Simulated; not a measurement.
# The vacancy V_B in BP (F-43m) at charge +1, part 2 of 2

Aim: the structure, spin and electronic states of V_B in BP (F-43m) with charge +1. The model is a cell of 54 host atoms with 1 B taken out.

Plane-wave PAW DFT, r2SCAN; relaxation and single points of a defect supercell at fixed charge in a uniform background.

So far: The starting structure; Relaxation, r2SCAN.

### 3. Single point

Level of this step: plane-wave PAW DFT, r2SCAN; single point of a charged defect supercell on the structure relaxed with r2SCAN; PAW set soft_1.

This run also reports how far each state near the gap is spread, and the spin density at the nuclei.

Contents of qp1_M2.point/input.yaml:

```yaml
crystal:
  checkpoint: "../qp1_M2.relax.run"
  host: checkpoint
total_charge: 1
basis:
  ecutwfc: 500
  xc_grid: 2
hamiltonian:
  xc: r2scan
  pseudopotentials: { kind: paw, paw: { folder: soft_1 } }
kpoints:
  mp_grid: { grid: [2, 2, 2], shift: [0.5, 0.5, 0.5] }
magnetization:
  spin_polarized: true
  initial_magnetization: 2
  spin_locking: { lock_magnetization: hard }
scf:
  occupations: { method: fixed }
  max_iter: 80
output:
  forces: true
  eigenvalues: true
  charged_corrections:
    epsilon: 9.31
    static_epsilon: 9.42
    defect_position: [0.666667, 0.333333, 0.666667]
  eigenstates: { localisation: true }
  populations: true
  efg: {}
checkpoint:
  read: "../qp1_M2.relax.run"
  write: "../qp1_M2.point.run"
  compress: false
  write_wavefunctions: false
  write_every: 100000
```

Launch:

```sh
> dft run input.yaml --threads 8 --pin off --max-ram 15073MiB --backend cpu --events-out ev --progress --plain --runs-dir out
```

Numbers of over 12 decimals in the logs are rounded to 6 here.

The program printed:

```text
[...]
crystal.checkpoint: the structure is that of <dir>, a `relax` run, at its step 6: its result, under r2scan at a charge of 1 e; 53 atoms read, 0 with a starting moment; crystal.structure_sha256 for this input is
[...]
Crystal: 53 atoms, lattice volume = 602.196 Å³
Basis set: ecut = 500 eV, 15353 PW (Γ), exchange–correlation on 144×144×144 points (8 copies of the dense FFT grid, shifted against one another)
Bands: 160, of which v1, the nominal top of the filled ones, is band 106 counted from 1 (105 counted from 0)
Symmetry: 1 space group operations
[...]
k-points: 4 of 8 (time reversal used)
[...]
Stability of the state it starts from, as read at its close in the collinear treatment: not read, because the mixer in use, unlike msr1, does not test its closes by its own steps (another_mixer); its run was given moments
Starting moments: Σ|m| = 2 μB on 53 of 53 sites; this step starts from the density that it was given
[...]
SCF iter   1: F=—  HF=-24598.746957 eV  |F-HF|=—  |Δ(HF+E_count)|=         —  Δρ=7.34e-7 (↑7.10e-7 ↓7.34e-7)  dr2=9.73e-9  dr2_τ=3.82e-11  dr2_m=2.16e-11  M=2.000 μB ∫|m|=2.139 μB  β_m=1.20  ethr=1.46e-11  ⟨swp⟩=3.5  Hψ=3006  notcnv=0
[...]
SCF iter   2: F=-24598.746957 eV  HF=-24598.746957 eV  |F-HF|=4.21e-9  |Δ(HF+E_count)|=   3.27e-9  Δρ=5.59e-7 (↑5.46e-7 ↓5.59e-7)  dr2=5.63e-9  dr2_τ=2.11e-11  dr2_m=3.07e-12  M=2.000 μB ∫|m|=2.139 μB  ethr=4.59e-12  ⟨swp⟩=2.0  Hψ=2147  notcnv=0
SCF 1 converged in 2 iterations: F = -24598.746957 eV  dr2 = 5.63e-9
[...]
this state was not tested for a lower state beside it, because the mixer in use, unlike msr1, does not test its closes by its own steps (another_mixer; see scf.mixing.algorithm and scf.lower_state_search)
SCF converged after 2 iterations
Magnetization: 2.0000 μB (107.0000 up, 105.0000 down)
Absolute magnetization: 2.1424 μB (∫|ρ↑−ρ↓|, with the PAW one-centre terms)
[...]
Per-site moments (μB) at R_I (Å): [(0.00124458, 0.796230), (0.014283, 0.794972), (0.000937644, 0.796517), [... 50 left out ...]
Free energy (F): -24598.746957 eV
[...]
Internal energy: -24598.746957 eV  (E = F + TS)
E sigma→0 (E₀):  -24598.746957 eV
Fermi energy:    9.685039 (↑ 10.073625, ↓ 9.118625) eV
[...]
--- Forces (eV/Å), atoms counted from 1 ---
  atom   1  B     -0.00005064     0.00031366     0.00027233
  atom   2  P      0.00070563     0.00188683    -0.00149309
  [... 2 atoms left out ...]
  atom   5  B      0.00086260     0.00004707     0.00312649
  [... 3 atoms left out ...]
  atom   9  B     -0.00006895     0.00139942     0.00049502
  [... 1 atom left out ...]
  atom  11  B      0.00169274    -0.00041703    -0.00180036
  [... 10 atoms left out ...]
  atom  22  P      0.00357032    -0.00196167     0.00605028
  [... 1 atom left out ...]
  atom  24  P      0.00167561    -0.00268317     0.00081667
  atom  25  B     -0.00136539     0.00013130     0.00130207
  [... 2 atoms left out ...]
  atom  28  P     -0.00183910    -0.00097967    -0.00116360
  [... 8 atoms left out ...]
  atom  37  B      0.00120175    -0.00053355     0.00113884
  [... 2 atoms left out ...]
  atom  40  P     -0.00250416    -0.00241237    -0.00070178
  [... 9 atoms left out ...]
  atom  50  B      0.00051451     0.00125416    -0.00043482
  [... 3 atoms left out ...]
  max |Σ_I F_I| component: 2.77e-3 eV/Å
--- PAW observables at the nuclei: V_zz in 10²¹ V/m², potentials from the cell's mean, atoms counted from 1 ---
  [... 8 lines on atoms farther from the defect left out ...]
  atom   5  B  V_zz =    +0.454839   η = 0.2613   by run symmetry: allowed
            electrostatic potential = -326.371469 V   contact ρ = 485.183582 e/Å³   contact ρ_s (e/Å³): all electrons +0.047834, valence +0.048793
  [... 6 lines on atoms farther from the defect left out ...]
  atom   9  B  V_zz =    +0.493572   η = 0.2747   by run symmetry: allowed
[...]
atom  11  B  V_zz =    +0.343555   η = 0.2766   by run symmetry: allowed
[...]
atom  22  P  V_zz =    +2.202820   η = 0.1261   by run symmetry: allowed
[...]
atom  24  P  V_zz =    +5.839789   η = 0.0748   by run symmetry: allowed
[...]
atom  25  B  V_zz =    +0.471838   η = 0.2866   by run symmetry: allowed
[...]
atom  28  P  V_zz =    +5.210380   η = 0.0873   by run symmetry: allowed
[...]
atom  37  B  V_zz =    +0.351175   η = 0.2431   by run symmetry: allowed
[...]
atom  40  P  V_zz =    +7.077307   η = 0.0350   by run symmetry: allowed
[...]
atom  50  B  V_zz =    +0.338981   η = 0.2551   by run symmetry: allowed
[...]
--- Charged-cell corrections in eV (Makov–Payne, q = +1.000 e, ε = 9.310 of the electrons, 9.420 with the ions) ---
[...]
E_corr1          = +0.264504  (monopole, q²α_M/2εL)
  F Makov-Payne    = n/a  (the rows are of the electrons' constant alone; dft place-levels tells what screens the charge)
[...]
--- Band table (eV; the first three rows and the last of 8) ---
[...]
[... further k-points left out ...]
--- Löwdin populations: 53 sites ---
  site symbol       q [e]    m [muB]
     0      B      3.6625     0.0017
     1      P      4.2340     0.0321
  [... 2 atoms left out ...]
     4      B      3.6435     0.0061
  [... 3 atoms left out ...]
     8      B      3.6410     0.0016
  [... 1 atom left out ...]
    10      B      3.6518     0.0280
  [... 10 atoms left out ...]
    21      P      4.4791     0.5480
  [... 1 atom left out ...]
    23      P      4.4192     0.3210
    24      B      3.6402    -0.0031
  [... 2 atoms left out ...]
    27      P      4.4276     0.3664
  [... 8 atoms left out ...]
    36      B      3.6473     0.0103
  [... 2 atoms left out ...]
    39      P      4.4001     0.2280
  [... 9 atoms left out ...]
    49      B      3.6468     0.0080
  [... 3 atoms left out ...]
  spilling = 0.008565 (of n_electrons = 212.000000)
```

Run time: 26 s. Hardware: 8 threads of Intel Xeon Platinum 8375C at 2.90GHz (Ice Lake), shared host; peak memory 4.4 GiB; 2.9 min of CPU time.

From eigenstates.tsv, first k-point; energies on the run's zero. The participation number counts the atoms that a state is spread over, of 53; bands count from 0.

| spin | band | energy (eV) | occupation | participation | largest share on | share |
| --- | --- | --- | --- | --- | --- | --- |
| down | 99 | 8.096 | 1.00 | 46.4 | B35 | 0.03 |
| down | 100 | 8.348 | 1.00 | 45.2 | P42 | 0.03 |
| down | 101 | 8.354 | 1.00 | 44.9 | P30 | 0.04 |
| down | 102 | 8.468 | 1.00 | 43.9 | P47 | 0.04 |
| down | 103 | 9.111 | 1.00 | 42.0 | P40 | 0.05 |
| down | 104 | 9.119 | 1.00 | 42.6 | P28 | 0.04 |
| down | 105 | 10.197 | 0.00 | 6.4 | P22 | 0.37 |
| down | 106 | 10.570 | 0.00 | 10.0 | P40 | 0.25 |
| down | 107 | 10.649 | 0.00 | 8.9 | P28 | 0.27 |
| down | 108 | 11.614 | 0.00 | 51.1 | P40 | 0.03 |
| down | 109 | 11.620 | 0.00 | 51.3 | P28 | 0.03 |
| up | 101 | 8.310 | 1.00 | 44.2 | P30 | 0.04 |
| up | 102 | 8.362 | 1.00 | 39.4 | P22 | 0.05 |
| up | 103 | 8.989 | 1.00 | 36.6 | P28 | 0.07 |
| up | 104 | 9.010 | 1.00 | 37.3 | P40 | 0.08 |
| up | 105 | 9.332 | 1.00 | 9.0 | P22 | 0.30 |
| up | 106 | 10.074 | 1.00 | 12.7 | P28 | 0.20 |
| up | 107 | 10.153 | 0.00 | 12.0 | P40 | 0.24 |
| up | 108 | 11.572 | 0.00 | 51.9 | P12 | 0.03 |
| up | 109 | 11.574 | 0.00 | 51.9 | P53 | 0.03 |
| up | 110 | 11.580 | 0.00 | 51.8 | P8 | 0.03 |
| up | 111 | 11.897 | 0.00 | 49.2 | P42 | 0.03 |

Under r2SCAN at the first k-point of a 2×2×2 shifted mesh, the highest filled state is spin up, spread over 13 of 53 atoms, and the lowest empty one, 0.08 eV above it, is spin up, spread over 12 of 53 atoms.

Löwdin populations of the atoms near the centre, and their excess over far atoms of the same element, which can also hold differences between inequivalent host sites (the log counts sites from 0):

```
atom  distance from the centre (Å)  electrons  excess
 P22                          1.95      4.479   0.245
 P40                          1.96      4.400   0.166
 P28                          1.97      4.428   0.193
 P24                          1.97      4.419   0.185
  B9                          3.13      3.641  -0.021
  B5                          3.13      3.644  -0.018
 B11                          3.15      3.652  -0.010
 B50                          3.15      3.647  -0.015
```

The largest moments in the atoms' spheres: P22 0.18, P28 0.12, P24 0.11, P40 0.08, P34 0.03, P20 0.03 μB.

Isotropic hyperfine couplings from the contact spin densities (Fermi contact term with core polarisation, no dipolar part), the largest:

```csv
atom,isotope,distance from the centre (Å),contact spin density (e/Å³),A (MHz)
P22,31P,1.95,3.15,422.6
P28,31P,1.97,2.09,280.4
P24,31P,1.97,1.88,252.8
P40,31P,1.96,1.46,195.4
P34,31P,4.87,0.603,81.0
P20,31P,4.86,0.587,78.7
P4,31P,4.87,0.552,74.1
P32,31P,4.87,0.532,71.4
P16,31P,4.87,0.517,69.4
P2,31P,4.87,0.510,68.4
```

From the caveats of place-levels on the r2SCAN run of this state at a 2×2×2 shifted mesh, each cut to its opening words:

- charge +1 (2 μB): it parts from the run at its places by a charge that spreads by about 1.4 Å along one vector (1.3 Å or more is wide), by its potential at epsilon 9.31, taken [...]
- charge +1 (2 μB): its alignment with the host at atomic sites is doubtful: the mean over the far sites moves by -0.1554 eV from their farther parts to their nearer, more than [...]
- charge +1 (2 μB): its moments are held at its close (magnetization.spin_locking), by a field of 0.152 eV a Bohr magneton, and its energy and levels are of the state that this [...]
- charge +1 (2 μB): filled levels lie above empty ones at the fixed electron count
- charge +1 (2 μB): flagged: stability check not made

### 4. Results

| Property | Result |
| --- | --- |
| charge | +1 |
| total moment | 2.00 μB, locked in the input |
| energy over the lowest state of this charge, uncorrected | 0.49 eV |
| energy gained in the first finished relaxation of this state as set up | 1.56 eV, from the randomly displaced start |
| largest displacement from the ideal sites | 0.03 Å |
| atoms nearest to the centre | P 1.95, P 1.96, P 1.97, P 1.97, B 3.13, B 3.13, B 3.15, B 3.15, B 3.15, B 3.15, B 3.15, B 3.15, B 3.15, B 3.16 Å |
| correction by place-levels, image charge and alignment (r2SCAN) | -0.07 eV |
| highest filled state at the first k-point | spin up, spread over 13 of 53 atoms |
| lowest empty state at the first k-point | 0.08 eV above it, spin up, spread over 12 of 53 atoms |
| largest contact hyperfine coupling | 423 MHz (31P, P22) |

What this shows: At charge +1 the cell relaxes by 1.56 eV from its start (a figure that depends in part on that start) in its first finished relaxation; after the last one (r2SCAN) atoms stand up to 0.03 Å from the ideal sites; at the first k-point the highest filled state is spread over 13 of 53 atoms and the lowest empty one lies 0.08 eV above it. place-levels (r2SCAN) holds charge +1 at 0 μB (lowest) and 2 μB (0.50 eV over the lowest), and puts (+1/0) at 0.21 eV above the valence top, with a gap of 1.34 eV. Another run of this charge, with another spin or start, lies 0.49 eV lower under r2SCAN at a 2×2×2 shifted mesh, so this is not the ground state. The energy fell by 1.555 eV from the randomly displaced start; against the sites as typed, P28 ends farthest off, by 0.03 Å, once the mean shift is taken out. Limits: r2SCAN makes the gap too small and tends to spread out bound carriers.

[Logs are printed without paths, hosts, clocks, repeated set-up lines and the standing remarks that a program may print on its own settings, such as how far it seeks lower states.]

[Hosts, paths, dates, database ids (printed as entryN), source tags and the programs' standing remarks are cut or masked in the printed files.]

[A defect's name tells the site on which it was built; relaxed atoms can leave that site.]

[For some hosts the program warned that the k-mesh of the response run may be too coarse for force constants and the static dielectric constant; such warnings are not shown here.]
